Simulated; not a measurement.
# HfTe2 (model structure) sheet: optical absorption, part 2 of 2

Aim: how much light one layer of HfTe2 (model structure) absorbs, and at which energies. The structure is a model built here, which may or may not match a known phase.

DFT, PBE, plane-wave PAW, default files, scalar-relativistic, independent-particle optical response without local fields.

So far. Step 3 (Ground state and bands): There are states at the Fermi level within the smearing, so the occupations stay smeared and the carriers get a Drude term.

## (4) Spectrum

The spectrum is a sum over vertical transitions between filled and empty bands at the fixed density, so many empty bands are needed.

This step: DFT, PBE, plane-wave PAW, default files, scalar-relativistic, independent-particle optical response without local fields.

Contents of input.yaml:

```yaml
crystal:
  lattice:
    - [3.9757471343, -2.9e-09, 0.0]
    - [1.9878735697, 3.4430980158, 0.0]
    - [0.0, 0.0, 18.54]
  atoms:
    - { symbol: Hf, position: [0.3333333333, 0.3333333333, 0.5] }
    - { symbol: Te, position: [0.0, 0.0, 0.595579289] }
    - { symbol: Te, position: [0.6666666667, 0.6666666667, 0.404420711] }
kpoints:
  mp_grid: { grid: [10, 10, 1] }
scf:
  occupations: { method: fermi_dirac, width: 0.1 }
hamiltonian:
  xc: pbe
  pseudopotentials: { kind: paw }
output:
  optics:
    e_range: [0, 12]
    de: 0.05
    sigma: 0.15
    drude_damping: 0.1
    nscf_kmesh: { grid: [18, 18, 1] }
    bands: { spectra_wanted_up_to: 12 }
```

On the command line:

```console
dft run input.yaml --threads 4 --pin off --max-ram 8192MiB --backend cpu --events-out ev --progress --plain --runs-dir out
```

Numbers of over 12 decimals in the logs are rounded to 6 here.

The log of the run:

```text
[...]
Crystal: 3 atoms, lattice volume = 253.792 Å³
Basis set: ecut = 420 eV, 5029 PW (Γ)
Bands: 35, of which v1, the nominal top of the filled ones, is band 29 counted from 1 (28 counted from 0)
Symmetry: 12 space group operations
[...]
k-points: 14 of 100
[...]
SCF iter   1: F=—  HF=-29683.746394 eV  |F-HF|=—  |Δ(HF+E_count)|=         —  Δρ=1.02e-3  dr2=1.06e-2  ethr=1.77e-3  ⟨swp⟩=7.9  Hψ=2143  notcnv=0
[...]
SCF iter  10: F=-29683.746005 eV  HF=-29683.746005 eV  |F-HF|=4.37e-11  |Δ(HF+E_count)|=  4.37e-11  Δρ=2.03e-8  dr2=1.77e-12  ethr=1.00e-12  ⟨swp⟩=4.5  Hψ=1317  notcnv=0
SCF 1 converged in 10 iterations: F = -29683.746005 eV  dr2 = 1.77e-12
[...]
WARN: output.optics: on 8 of the rows wanted, those up to 12.000 eV, the energy-loss function is not bounded in the bands left out, and is left empty along some axis. In full: what the bands over the 82 summed would add to eps1, eps2 and the energy-loss function is held between a lower and an upper bound (7 Lanczos steps). eps1, eps2 and their loss function (loss_summed_bands) are given on every row as the summed ban [...]
SCF converged after 10 iterations
Free energy (F): -29683.746005 eV
[...]
Internal energy: -29683.723073 eV  (E = F + TS)
E sigma→0 (E₀):  -29683.734539 eV
Entropy (-TS):   -0.022933 eV (-7.644 meV/atom)
Fermi energy:    0.937197 eV
[...]
--- Band table (eV; the first three rows and the last of 14) ---
  k-point 0: bands = [... 25 lower, -1.0833, -0.4452, 1.2867, 1.2867, 1.8828, 1.8828, 1.9639, 4.7209, ... 2 higher]
  k-point 1: bands = [... 25 lower, -1.0539, -0.1717, 0.2890, 0.8227, 1.8251, 2.3456, 2.4303, 4.4555, ... 2 higher]
  k-point 2: bands = [... 25 lower, -1.0839, -1.0093, -0.0462, 0.2917, 1.5409, 2.8443, 2.8454, 4.1085, ... 2 higher]
  k-point 13: bands = [... 25 lower, -2.4254, -1.5377, -1.2660, -1.1248, 2.4523, 2.8620, 3.2267, 4.3959, ... 2 higher]
```

The job ended after 72 s (4 threads of Arm Neoverse V2, shared host; peak memory 1.5 GiB).

Numbers from this step:

```
strongest absorbance peak                           : 4.275 eV
peak absorbance                                     : 20.42 %
bands summed                                        : 82
spectra valid up to                                 : 18.47 eV
program's estimate of the k-sum error in Im epsilon : 0.08 %
electrons in the f-sum                              : 27.61
```

The absorbance of the free sheet, E ∥ x or y by photon energy; read off at these points:

| photon energy (eV) | absorbance of the free sheet, E ∥ x or y (%) |
| --- | --- |
| 0.500 | 1.87 |
| 0.750 | 1.42 |
| 1.000 | 6.78 |
| 1.250 | 18.7 |
| 1.500 | 10.2 |
| 1.750 | 5.35 |
| 2.000 | 3.40 |
| 2.250 | 2.68 |
| 2.500 | 3.16 |
| 2.750 | 3.92 |
| 3.000 | 4.17 |
| 3.250 | 4.46 |
| 3.500 | 6.87 |
| 3.750 | 8.30 |
| 4.000 | 8.88 |
| 4.250 | 20.3 |
| 4.500 | 13.7 |
| 4.750 | 12.6 |
| 5.000 | 14.7 |
| 5.250 | 16.7 |
| 5.300 | 16.8 |
| 5.500 | 12.8 |
| 5.750 | 14.7 |
| 5.850 | 15.5 |
| 6.000 | 14.3 |
| 6.250 | 9.79 |
| 6.500 | 9.92 |
| 6.750 | 11.4 |
| 7.000 | 11.7 |
| 7.150 | 12.4 |
| 7.250 | 11.8 |
| 7.500 | 10.7 |
| 7.750 | 12.3 |
| 8.000 | 11.1 |
| 8.250 | 9.25 |
| 8.500 | 9.12 |
| 8.750 | 9.41 |
| 9.000 | 7.97 |
| 9.250 | 9.34 |
| 9.500 | 9.54 |
| 9.750 | 8.88 |
| 10.000 | 6.90 |
| 10.250 | 6.57 |
| 10.500 | 6.78 |
| 10.750 | 5.89 |
| 11.000 | 5.88 |
| 11.250 | 5.36 |
| 11.500 | 5.43 |
| 11.750 | 5.52 |
| 12.000 | 4.75 |

The Im polarisability per area, E ∥ x or y has structure finer than the step of the table below, so its rows give means over 0.5 eV, whole bins alone (the curve runs from 0.3 to 12 eV). Peaks (eV: height): 1.25: 29.3, 4.25: 9.56.

Table of Im polarisability per area, E ∥ x or y by photon energy; means over each step:

| photon energy (eV) | Im polarisability per area, E ∥ x or y (Å) |
| --- | --- |
| 1.0 | 14.1 |
| 1.5 | 14.4 |
| 2.0 | 2.99 |
| 2.5 | 2.07 |
| 3.0 | 2.28 |
| 3.5 | 3.26 |
| 4.0 | 5.11 |
| 4.5 | 6.38 |
| 5.0 | 5.43 |
| 5.5 | 4.78 |
| 6.0 | 4.18 |
| 6.5 | 2.74 |
| 7.0 | 3.01 |
| 7.5 | 2.64 |
| 8.0 | 2.45 |
| 8.5 | 1.88 |
| 9.0 | 1.65 |
| 9.5 | 1.74 |
| 10.0 | 1.22 |
| 10.5 | 1.06 |
| 11.0 | 0.874 |
| 11.5 | 0.785 |

Re polarisability per area, E ∥ x or y against photon energy:

```
photon energy (eV)  Re polarisability per area, E ∥ x or y (Å)
               0.5                                       -5.16
               1.0                                        19.0
               1.5                                       -9.38
               2.0                                       -2.53
               2.5                                        1.04
               3.0                                        2.03
               3.5                                        3.74
               4.0                                        5.14
               4.5                                      -0.841
               5.0                                       0.519
               5.5                                       -1.64
               6.0                                       -2.11
               6.5                                      -0.882
               7.0                                       -1.02
               7.5                                       -1.13
               8.0                                       -1.84
               8.5                                       -1.46
               9.0                                       -1.47
               9.5                                       -1.48
              10.0                                       -1.62
              10.5                                       -1.42
              11.0                                       -1.25
              11.5                                       -1.13
              12.0                                       -1.20
```

## (5) Outcome

```json
{
  "gap on the path": "0 eV",
  "strongest absorbance peak": "4.27 eV",
  "peak absorbance": "20.4 %"
}
```

What this shows: At this level (PBE, independent particles) the HfTe2 sheet is metallic or nearly so and absorbs 2.7 % of green light at normal incidence. In the base run the highest peak of the absorbance, the carriers’ rise at the lowest energies apart, is 20.4 % of normally incident light, at 4.27 eV (E ∥ x, up to 12 eV). The carriers' damping of 0.1 eV is typed, not computed; it shapes the response at the lowest energies. Spin-orbit coupling is left out although heavy atoms are present. In the base run the cell is 18.5 Å high, and the in-plane polarisability is (ε − 1) times that height over 4π; a run in another cell uses its own height. The Fermi-Dirac width of 0.1 eV acts as an electron temperature of 1200 K in the carriers' term.

[Logs are printed without paths, hosts, clocks, repeated set-up lines and the standing remarks that a program may print on its own settings, such as how far it seeks lower states.]

[Hosts, paths, dates, database ids (printed as entryN), source tags and the programs' standing remarks are cut or masked in the printed files.]
